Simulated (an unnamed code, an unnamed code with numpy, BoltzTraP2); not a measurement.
# Carriers in WS2 (Tungstenite), part 3 of 3

Aim: where do the bands of WS2 (Tungstenite) have their extrema, how heavy are electrons and holes, and what Seebeck coefficient follows?

unnamed code; DFT PBEsol, scalar-relativistic, plane waves, PAW.

So far. Step 7 (Curvature at the band edges): The refined gap is 1.002 eV, 6 meV under the value on the ground-state mesh, which misses an extremum. Spin–orbit coupling is left out, and with these heavy atoms it can move the edges and change the masses. Step 8 (Boltzmann transport at constant relaxation time): The thermal density-of-states mass of electrons, 2.2 mₑ, differs from 1.8 mₑ from the curvature and the valley count: higher valleys or non-parabolic bands add states within kT.

The database entry behind the starting cell differs from later determinations by our own check (an axis about 1.4 % long against later determinations), so it need not match the best structure at ambient conditions.

## Step 9: The same bands in BoltzTraP2

BoltzTraP2 reads the same dense bands, as an independent check.

This step: DFT PBEsol, scalar-relativistic, plane waves, PAW; rigid bands, constant relaxation time (BoltzTraP2 26.3.1).

Launch:

```console
$ btp2 -vv -n 4 interpolate -m 8 -e -0.1 -E 0.1 boltztrap.boltztrap
$ btp2 -vv -n 4 integrate interpolation.bt2 300:1000:300
```

Numbers of over 12 decimals in the logs are rounded to 6 here.

Output:

```text
[... loader messages cut ...]
INFO    │ successfully loaded a VASP calculation
INFO    │ Fermi energy: 0.429440
INFO    │ Number of independent second-order linear response tensors: 2
INFO    │ Nvalence (before BANDANA) = 52.0
INFO    │ BANDANA output
INFO    │ 22 0.299903 0.340163 True
INFO    │ 23 0.299903 0.360882 True
INFO    │ 24 0.336722 0.399625 True
INFO    │ 25 0.343044 0.410931 True
INFO    │ 26 0.447955 0.492499 True
INFO    │ 27 0.451274 0.492499 True
INFO    │ 28 0.479862 0.512258 True
INFO    │ 29 0.479862 0.530183 True
INFO    │ 30 0.491499 0.538955 True
INFO    │ 31 0.492368 0.551642 True
INFO    │ 32 0.497193 0.589724 True
INFO    │ 33 0.499319 0.593631 True
INFO    │ Nvalence (after BANDANA chops off low and high lying bands) = 8.0
INFO    │ there are 111 irreducible k points in the input
INFO    │ 888 irreducible k points have been requested
INFO    │ 24 unique rotations
INFO    │ 21312 total k points in the sphere
INFO    │ 1113 irreducible k points have been generated
INFO    │ the interpolation took 0.067 s
INFO    │ about to save the results to <dir>
INFO    │ saving the results took 0.0578 s
INFO    │ successfully loaded a BT2 calculation
INFO    │ Fermi energy: 0.429440
INFO    │ sucessfully loaded interpolation.bt2
INFO    │ rebuilding the bands took 0.25 s
INFO    │ computing the DOS took 0.161 s
INFO    │ smoothing the DOS took 0.000437 s
INFO    │ Temperatures: [300. 600. 900.]
INFO    │ Fermi level from DFT: 0.429440
INFO    │ Refined Fermi level: 0.429461
INFO    │ Intrinsic chemical potential for each T: [0.4294608 0.4294608 0.4294608]
INFO    │ Chemical potentials: [0.32643158 0.32690636 0.32738115 0.32785594 0.32833073 0.32880552
INFO    │  ...
INFO    │ computing the FD moments took 0.0879 s
INFO    │ trace output file: interpolation.trace
INFO    │ conductivity/seebeck output file: interpolation.condtens
INFO    │ Hall coefficient output file: interpolation.halltens
INFO    │ JSON output file: interpolation.btj
```

The job ended after 3.5 s (4 threads of AMD EPYC 9R45, shared host; peak memory 0.71 GiB).

Resolved: 1.6 or more steps of the interpolation mesh to the thermal or Fermi wavevector, and some 400 points in the thermal shell; interpolated between the rows of .condtens and .halltens to the stated doping; y agrees with x. Transport, by row:

```csv
T (K),"doping (cm^-3, + holes)",mu - E_VBM (eV),S x (uV/K),S z (uV/K),sigma/tau x (1/(Ω m s)),sigma/tau z (1/(Ω m s)),kappa_e/tau x (W/(m K s)),kappa_e/tau z (W/(m K s)),"R_H xyz, B along z (cm³/C)",resolved by the mesh
300,-1.00e21,1.15,-75.7,-74,5.25e19,4.37e19,3.34e14,3.11e14,-0.00705,no
300,-3.00e20,1.068,-146.9,-137.4,1.52e19,1.49e19,1.01e14,8.66e13,-0.0224,no
300,-1.00e20,1.019,-217.1,-217.2,4.90e18,4.73e18,3.34e13,2.87e13,-0.0656,yes
300,-3.00e19,0.9795,-310.4,-314.9,1.46e18,1.38e18,9.75e12,8.27e12,-0.217,yes
300,-1.00e19,0.9487,-401.8,-408,4.85e17,4.55e17,3.22e12,2.71e12,-0.65,yes
300,-1.00e18,0.8881,-598.7,-605.6,4.85e16,4.52e16,3.19e11,2.69e11,-6.49,yes
300,1.00e18,0.0741,448.6,471.6,4.62e16,4.06e16,2.27e11,2.01e11,6,yes
300,1.00e19,0.0095,252.6,272.5,4.61e17,4.21e17,2.34e12,2.10e12,0.602,yes
300,3.00e19,-0.0303,163.8,176.1,1.37e18,1.34e18,7.34e12,6.97e12,0.202,no
300,1.00e20,-0.1018,78.7,90.1,4.34e18,4.54e18,2.78e13,2.90e13,0.0629,no
300,3.00e20,-0.2368,47.2,29.4,1.26e19,1.26e19,8.86e13,8.09e13,0.021,yes
300,1.00e21,-0.475,19.7,13.2,3.61e19,2.81e19,2.71e14,2.30e14,0.00649,yes
600,-1.00e21,1.133,-131,-126,4.98e19,4.29e19,5.66e14,4.98e14,-0.00704,yes
600,-3.00e20,1.032,-221.1,-212.1,1.51e19,1.36e19,1.68e14,1.49e14,-0.023,yes
600,-1.00e20,0.9622,-309.8,-301.4,5.02e18,4.59e18,5.62e13,4.92e13,-0.0684,yes
600,-3.00e19,0.8952,-411,-403.2,1.50e18,1.38e18,1.69e13,1.47e13,-0.227,yes
600,-1.00e19,0.837,-504.9,-497.3,5.00e17,4.59e17,5.63e12,4.88e12,-0.681,yes
600,-1.00e18,0.7173,-702.9,-695.4,5.00e16,4.59e16,5.66e11,4.91e11,-6.8,yes
600,1.00e18,0.1975,526.8,532.9,4.42e16,4.38e16,4.69e11,4.06e11,6.19,yes
600,1.00e19,0.0744,329.7,334.6,4.40e17,4.40e17,4.73e12,4.11e12,0.62,yes
600,3.00e19,0.0087,238,240.3,1.31e18,1.33e18,1.46e13,1.28e13,0.208,yes
600,1.00e20,-0.0849,146.4,140.8,4.24e18,4.41e18,5.31e13,4.61e13,0.0635,yes
600,3.00e20,-0.2236,88.2,66.3,1.23e19,1.15e19,1.69e14,1.52e14,0.0211,yes
600,1.00e21,-0.4695,50.6,61.4,3.65e19,3.01e19,5.49e14,4.64e14,0.0064,yes
900,-1.00e21,1.103,-169.8,-165.9,4.65e19,3.99e19,7.06e14,6.23e14,-0.00706,yes
900,-3.00e20,0.9784,-266.1,-260,1.44e19,1.26e19,2.13e14,1.89e14,-0.0233,yes
900,-1.00e20,0.8837,-358.2,-351.7,4.82e18,4.25e18,7.11e13,6.32e13,-0.0697,yes
900,-3.00e19,0.7869,-460.9,-454.2,1.45e18,1.28e18,2.16e13,1.92e13,-0.232,yes
900,-1.00e19,0.7007,-554,-547.2,4.84e17,4.28e17,8.00e12,7.17e12,-0.693,yes
900,-1.00e18,0.5283,-642.2,-625.4,5.64e16,5.04e16,8.36e12,7.99e12,-5.22,yes
900,1.00e18,0.3339,443.4,450.3,5.07e16,4.97e16,9.21e12,8.06e12,4.26,yes
900,1.00e19,0.1587,382.6,375.5,4.26e17,4.21e17,8.42e12,7.13e12,0.627,yes
900,3.00e19,0.0662,291.9,283,1.27e18,1.26e18,2.30e13,1.95e13,0.21,yes
900,1.00e20,-0.0523,197.3,183.8,4.15e18,4.08e18,7.88e13,6.81e13,0.0635,yes
900,3.00e20,-0.2027,127.2,110.1,1.20e19,1.09e19,2.47e14,2.24e14,0.0212,yes
900,1.00e21,-0.4549,80.7,83.1,3.66e19,3.05e19,8.48e14,6.47e14,0.0064,yes
```

Where its mesh resolves the carriers it lies within 10 µV/K of the own sums, in the mean over directions.

## Step 10: Transport again, with the gap or the interpolation changed

Another number of star functions tests whether the interpolation has settled.

This step: DFT PBEsol, scalar-relativistic, plane waves, PAW (unnamed code with numpy post-processing).

This step gave:

| Property | Result |
| --- | --- |
| hole density-of-states mass at 300 K | 0.803 m_e, all valleys |

Mean of the diagonal. Table of Seebeck coefficient by n-type doping:

```csv
n-type doping (cm^-3),300 K (μV/K),600 K (μV/K),900 K (μV/K)
1.0e17,-799,-890,-227
1.0e18,-601,-700,-638
3.0e18,-506,-606,-642
1.0e19,-404,-502,-552
3.0e19,-311,-408,-459
1.0e20,-215,-307,-356
3.0e20,-141,-218,-264
1.0e21,-76,-130,-169
```

Mean of the diagonal. Table of Seebeck coefficient by p-type doping:

```csv
p-type doping (cm^-3),300 K (μV/K),600 K (μV/K),900 K (μV/K)
1.0e17,654,720,-10.9
1.0e18,456,532,449
3.0e18,361,437,469
1.0e19,259,334,382
3.0e19,170,242,290
1.0e20,86.4,146,194
3.0e20,37.4,79.5,121
1.0e21,28.3,54.1,81.1
```

The hot, lightly doped rows show conduction by both carriers. Its onset is set by the gap, which a semilocal level does not get right.

Settings: bands on 18×18×4 points, 331 star functions (2 a point), sums on 88×88×20; no shift of the gap.

For p-type 1e18 cm⁻³ at 900 K the Seebeck coefficient goes from 449 to 449 µV/K.

## Step 11: Results

| Property | Result |
| --- | --- |
| gap | 1.002 eV, indirect |
| valence-band maximum | Γ |
| conduction-band minimum | Γ–K at 0.52 |
| electron masses (mₑ) | 0.516, 0.537, 0.591 |
| electron valleys | 6 |
| hole masses (mₑ) | 0.622, 0.622, 0.822 |
| Seebeck coefficient at 300 K, n-type 1e19 cm⁻³ (x, y, z) | -400, -400, -408 µV/K |
| Seebeck coefficient at 300 K, p-type 1e19 cm⁻³ (x, y, z) | 251, 251, 274 µV/K |

What this shows: WS2 (Tungstenite) has an indirect gap of 1.00 eV at this level, from Γ to Γ–K at 0.52, with conductivity masses of 0.55 mₑ (from the curvature) for electrons and 0.68 mₑ for holes. The conduction valley is nearly isotropic. A second conduction valley lies only 0.096 eV higher and fills at high doping or temperature. At 1e20 cm⁻³ and 300 K the power factor over τ is larger for electrons, by a factor of 6.7; equal relaxation times are assumed, which favours heavy bands. At low doping and high temperature, carriers excited across this gap cut the Seebeck coefficient and raise the Lorenz number. BoltzTraP2 and the finer own interpolation differ by 1 µV/K in the median over 32 shared points, 10 at most. Between 1e17 and 1e18 cm⁻³ the Seebeck coefficient of holes falls by 198 µV/K, the (k/e) ln 10 = 198 µV/K a decade of a non-degenerate gas. The order of the valleys is fragile: by their volume potentials in PBEsol the K valley drops below the Γ–K at 0.52 valley at a volume change of about +1.3 %. Semilocal functionals usually give gaps that are too small, and light masses that are too light along with them. Spin–orbit coupling is left out, which can shift and split bands of the heavier elements. The cell is held at the given size, where this functional leaves a pressure of -1.9 GPa; gaps, masses and elastic constants belong to that cell. If the crystal is layered, the relaxed spacing and all that follows from it lack the dispersion forces that bind the layers.

[Launcher and loader lines and one remark on files are left out of these logs.]

[Logs are printed without paths, hosts, clocks, repeated set-up lines and the standing remarks that a program may print on its own settings, such as how far it seeks lower states.]

[Hosts, paths, dates, database ids (printed as entryN), source tags and the programs' standing remarks are cut or masked in the printed files.]
